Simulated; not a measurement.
# G0W0 on several functionals: Cs2CoAgF6 (Fm-3m), part 2 of 2

Aim: G0W0 for Cs2CoAgF6 (Fm-3m) on several starting functionals, at one mesh, band count and screening cutoff.

G0W0 on several functionals, plane waves, PAW. Known limits of the many-body steps: not at the basis limit; no spin polarisation; d shell near the gap, gap tends to lie low; d states lean on the start; no spin-orbit coupling.

So far. Step 2 (G0W0 on PBE): The gap on the mesh goes from 0.84 eV to 2.89 eV, a correction of +2.06 eV, though a band edge has moved to another state.

In doubt: one-shot GW on d or f shells is unsure, so the values of those runs are not to be relied on; masses and optical values from hybrid runs of this build are listed as unsure, which bears on the screening that GW takes from such a start.

### Step 3. G0W0 on r2SCAN

One-shot GW remembers its start. Another functional's orbitals and levels show by how much.

This step: G0W0 on r2SCAN, plane waves, PAW; PAW set soft_1.

The input, input.yaml:

```yaml
crystal:
  lattice:
    - [0.0, 4.4729692616, 4.4729692616]
    - [4.4729692616, 0.0, 4.4729692616]
    - [4.4729692616, 4.4729692616, 0.0]
  atoms:
    - { symbol: Cs, position: [0.25, 0.25, 0.25] }
    - { symbol: Cs, position: [0.75, 0.75, 0.75] }
    - { symbol: Co, position: [0.0, 0.0, 0.0] }
    - { symbol: Ag, position: [0.5, 0.5, 0.5] }
    - { symbol: F, position: [0.212751416, 0.212751416, 0.787248584] }
    - { symbol: F, position: [0.212751416, 0.787248584, 0.787248584] }
    - { symbol: F, position: [0.787248584, 0.787248584, 0.212751416] }
    - { symbol: F, position: [0.212751416, 0.787248584, 0.212751416] }
    - { symbol: F, position: [0.787248584, 0.212751416, 0.787248584] }
    - { symbol: F, position: [0.787248584, 0.212751416, 0.212751416] }
kpoints:
  mp_grid: { grid: [4, 4, 4] }
hamiltonian:
  xc: r2scan
  pseudopotentials: { kind: paw, paw: { folder: soft_1 } }
scf:
  occupations: { method: fixed }
gw:
  n_empty_bands: 981
  ecut_chi: 180.0
  qp_bands: [v3, c3]
  qp_kpoints: band_edges
  screening: { model: contour_deformation }
```

Run with:

```sh
> dft run input.yaml --threads 2 --pin off --max-ram 92160MiB --backend cuda --events-out ev --progress --plain --runs-dir out --devices 1 --max-vram 13GiB
```

Numbers of over 12 decimals in the logs are rounded to 6 here.

Log:

```text
GPUs: using 1 of 1 available (devices: 1).
[...]
GPU FFT provider: cuFFT
GPU libraries: cuBLAS 13.8.2, cuFFT 12.4.0, cuSOLVER 12.3.4
Crystal: 10 atoms, lattice volume = 178.985 Å³
Basis set: ecut = 500 eV, 4573 PW (Γ), exchange–correlation on 192×192×192 points (64 copies of the dense FFT grid, shifted against one another)
Bands: 58, of which v1, the nominal top of the filled ones, is band 48 counted from 1 (47 counted from 0)
Symmetry: 48 space group operations
[...]
k-points: 8 of 64
[...]
GPU buffer pool allocated for 110592 grid points (all kernels)
GPU transforms: local potential: pruned to the plane-wave sphere, on 45×48×48; band sums: pruned to the plane-wave sphere, on 48×48×48
[...]
SCF iter   1: F=—  HF=-28991.968262 eV  |F-HF|=—  |Δ(HF+E_count)|=         —  Δρ=3.14e-1  dr2=1.41e2  dr2_τ=1.66e0  ethr=3.10e-3  ⟨swp⟩=4.6  Hψ=1445  notcnv=0  defer=63
[...]
SCF iter  14: F=-28972.540698 eV  HF=-28972.540698 eV  |F-HF|=6.22e-9  |Δ(HF+E_count)|=   1.29e-8  Δρ=2.70e-6  dr2=1.18e-8  dr2_τ=4.71e-10  ethr=1.04e-10  ⟨swp⟩=11.1  Hψ=1738  notcnv=0
SCF 1 converged in 14 iterations: F = -28972.540698 eV  dr2 = 1.18e-8
[...]
NSCF: frozen V_eff on 8 k-points
[...]
G₀W₀ screening: q 1/8
[... further progress lines ...]
[...]
SCF converged after 14 iterations
Free energy (F): -28972.540698 eV
[...]
Internal energy: -28972.540698 eV  (E = F + TS)
E sigma→0 (E₀):  -28972.540698 eV
Fermi energy:    4.570752 eV
[...]
1    46      4.5223   -41.9629     8.1510   -33.3941  0.6630     4.0974     4.1045  root
     1    47      4.5434   -41.9025     8.1228   -33.3556  0.6645     4.1121     4.1193  root
     1    48      4.5434   -41.9025     8.1228   -33.3556  0.6645     4.1121     4.1193  root
     1    49      7.1092   -23.7306    -6.8278   -32.1477  0.6748     8.8195     8.6984  root ?
     1    50      7.1092   -23.7306    -6.8278   -32.1477  0.6748     8.8195     8.6984  root ?
     1    51      8.5277    -8.2003    -4.0923   -13.1338  0.8058     9.3894     9.3690  root
[...]
2    49      6.9814   -23.2131    -6.9857   -31.8077  0.6777     8.7076     8.5903  root ?
     2    50      6.9814   -23.2131    -6.9857   -31.8077  0.6777     8.7076     8.5903  root ?
[...]
3    49      6.8332   -21.7459    -6.6888   -29.9829  0.6925     8.4871     8.3814  root ?
     3    50      7.2408   -24.2916    -6.7281   -32.5953  0.6706     8.9448     8.8165  root ?
[...]
4    50      7.1158   -23.7910    -6.8359   -32.2177  0.6742     8.8287     8.7066  root ?
[...]
5    50      6.9810   -23.2077    -6.9871   -31.8037  0.6777     8.7072     8.5899  root ?
[...]
6    50      7.2430   -24.3039    -6.7350   -32.6153  0.6704     8.9481     8.8193  root ?
     6    51      9.5506   -12.3214    -5.2225   -18.4269  0.6769    10.5494    10.4336  root ?
     7    46      4.4839   -42.1189     8.2493   -33.4736  0.6591     4.0814     4.0880  root
     7    47      4.4839   -42.1189     8.2493   -33.4736  0.6591     4.0814     4.0880  root
     7    48      4.5209   -42.2287     8.2622   -33.5704  0.6603     4.1184     4.1249  root
     7    49      6.6461   -20.6703    -6.3991   -28.5757  0.7058     8.2339     8.1523  root
     7    50      7.0714   -23.5973    -6.8948   -32.0898  0.6753     8.7897     8.6690  root ?
     7    51      9.4643   -11.8220    -5.0656   -17.7794  0.6978    10.4685    10.3560  root ?
```

The job ended after 80 s (1 × NVIDIA H100 80GB HBM3 (shared by 6 runs) with 2 threads of AMD EPYC 7R13 (Zen 3), shared host; peak memory 4.1 GiB).

Numbers from this step:

```
bands summed                                 : 1029
RPA ε∞ on this mesh (eigenvalues)            : 2.731, 2.731, 2.731
plane waves in the screening matrix          : 941
q-points in the mesh                         : 64
G0W0 gap on the mesh                         : 3.830 eV
k of the valence top                         : 0, 0, 0
k of the conduction bottom                   : 0, -0.5, -0.5
starting gap on the mesh                     : 1.886 eV
Z at the valence top                         : 0.6673
Z at the conduction bottom                   : 0.7126
least direct G0W0 gap on the computed points : 3.835 eV
```

Against the run with 4×4×4 mesh, 981 empty bands, screening to 180 eV, PAW set soft_1 files on PBE, the gap moves by +0.94 eV, while the start moved by +1.05 eV.

### Step 4. G0W0 on HSE06

This step: G0W0 on HSE06, plane waves, PAW; PAW set soft_1.

Changes to input.yaml since step 3:

```diff
@@ -19,3 +19,3 @@
 hamiltonian:
-  xc: r2scan
+  xc: hse06
   pseudopotentials: { kind: paw, paw: { folder: soft_1 } }
```

Log:

```text
GPUs: using 1 of 1 available (devices: 1).
[...]
davidson cushion auto → on  (no smearing: the cushion is to keep the highest requested band from converging to the state above it; pin scf.eigensolver.cushion to override)
[...]
GPU FFT provider: cuFFT
GPU libraries: cuBLAS 13.8.2, cuFFT 12.4.0, cuSOLVER 12.3.4
Crystal: 10 atoms, lattice volume = 178.985 Å³
Basis set: ecut = 420 eV, 3479 PW (Γ)
[...]
1    46      2.5723   -39.7423     6.5655   -33.1496  0.7489     2.5450     2.5450  root
     1    47      2.6071   -39.5478     6.5300   -32.9829  0.7500     2.5722     2.5722  root
[...]
7    48      2.6022   -35.2256     4.1268   -30.3093  0.7942     1.8031     1.8127  root
     7    49      7.2996   -19.4091    -6.0091   -26.6247  0.7655     8.5276     8.5059  root
     7    50      7.7977   -22.8075    -6.4863   -30.6160  0.7376     9.1528     9.1199  root
     7    51     10.1450   -11.9377    -4.5466   -17.3789  0.7960    11.0572    11.0395  root
[key lines of the parts left out:]
Free energy (F): -28924.210437 eV
Fermi energy:    2.732474 eV
```

The job ended after 3.6 min (1 × NVIDIA H100 80GB HBM3 (shared by 6 runs) with 2 threads; peak memory 3.8 GiB).

This step gave:

* bands summed: 1029
* RPA ε∞ on this mesh (eigenvalues): 2.352, 2.352, 2.352
* plane waves in the screening matrix: 941
* G0W0 gap on the mesh: 5.653 eV
* k of the valence top: 0.25, -0.5, -0.25
* k of the conduction bottom: 0, -0.5, -0.5
* starting gap on the mesh: 4.372 eV
* least direct G0W0 gap on the computed points: 5.654 eV

Against the run with 4×4×4 mesh, 981 empty bands, screening to 180 eV, PAW set soft_1 files on r2SCAN, the gap moves by +1.82 eV, while the start moved by +2.49 eV.

### Step 5. The starts together

All on the 4×4×4 mesh with 981 empty bands and screening to 180 eV. Times are wall times on 1 × NVIDIA H100 80GB HBM3 (shared by 6 runs) with 2 threads of AMD EPYC 7R13 (Zen 3), shared host, good to a factor of about two.

```tsv
start	starting gap (eV)	shift (eV)	G0W0 gap (eV)	RPA ε∞ (harmonic mean)	Z (valence, conduction)	time
PBE	0.84	+2.06	2.89	3.04	0.63, 0.69	60 s
r2SCAN	1.89	+1.94	3.83	2.73	0.67, 0.71	80 s
HSE06	4.37	+1.28	5.65	2.35	0.74, 0.77	3.6 min
```

How the two edges are built up, in eV (the quasiparticle level is the starting level plus Σx plus Σc less Vxc):

```tsv
run	edge	start	Σx	Σc	Vxc	Z	QP
PBE	valence top	5.50	-42.14	8.65	-32.93	0.63	4.94
PBE	conduction bottom	6.36	-19.79	-6.30	-27.56	0.69	7.83
r2SCAN	valence top	4.57	-41.79	8.05	-33.30	0.67	4.13
r2SCAN	conduction bottom	6.46	-19.74	-6.47	-27.72	0.71	7.96
HSE06	valence top	2.49	-40.75	7.07	-33.83	0.74	2.63
HSE06	conduction bottom	7.10	-18.57	-6.02	-25.77	0.77	8.29
```

For a hybrid start, Vxc holds its share of exact exchange. Where G0W0 reorders the edges (PBE and HSE06), the two states listed lie further apart at the start than the starting gap.

### Step 6. What came out

```yaml
g0w0_pbe: 2.89 eV (start 0.84 eV)
g0w0_r2scan: 3.83 eV (start 1.89 eV)
g0w0_hse06: 5.65 eV (start 4.37 eV)
known_limits: not at the basis limit; no spin polarisation; d shell near the gap, gap tends to lie low; d states lean on the start; no spin-orbit coupling
```

What this shows: The starting gaps span 3.53 eV and the G0W0 gaps 2.76 eV. Between PBE and HSE06, 2.76 eV of the 3.53 eV survives, 78 %. HSE06 screens less than PBE (ε∞ 2.35 against 3.04). Of the 2.76 eV by which its G0W0 gap is higher, the correlation part gives +1.86 eV, and exchange with the one-particle terms, which follow the orbitals, +0.90 eV. The smallest correction, +1.28 eV, is on HSE06, the start nearest to reproducing itself. Bands and cutoff are finite, so the gap is not at the basis limit. The miss can reach some tenths of an eV and take either sign; the mesh is an error of its own. The runs have no spin polarisation. For a closed low-spin shell that is the natural state; where a d or f shell is open it is a constraint, and the gap is then not the crystal's own. A d shell, filled or nearly so, lies near the gap. One-shot GW converges very slowly in bands there, not always from below, and on a semilocal start the gap tends to come out low; starts rich in exact exchange can overshoot instead. With d states at the gap, one-shot GW leans hard on its start. The many-body steps are scalar-relativistic: spin-orbit coupling is not in them.

[Paths, hosts, dates, memory and timing lines, banners, echoed tables and standing remarks are left out of the program output.]

[Logs are printed without paths, hosts, clocks, repeated set-up lines and the standing remarks that a program may print on its own settings, such as how far it seeks lower states.]

[Runs of the session that timed out or met a known fault of the program may be left out.]

[Cells called generated may have been cut or substituted from an entry of the Crystallography Open Database or the Materials Project.]

[Hosts, paths, dates, database ids (printed as entryN), source tags and the programs' standing remarks are cut or masked in the printed files.]
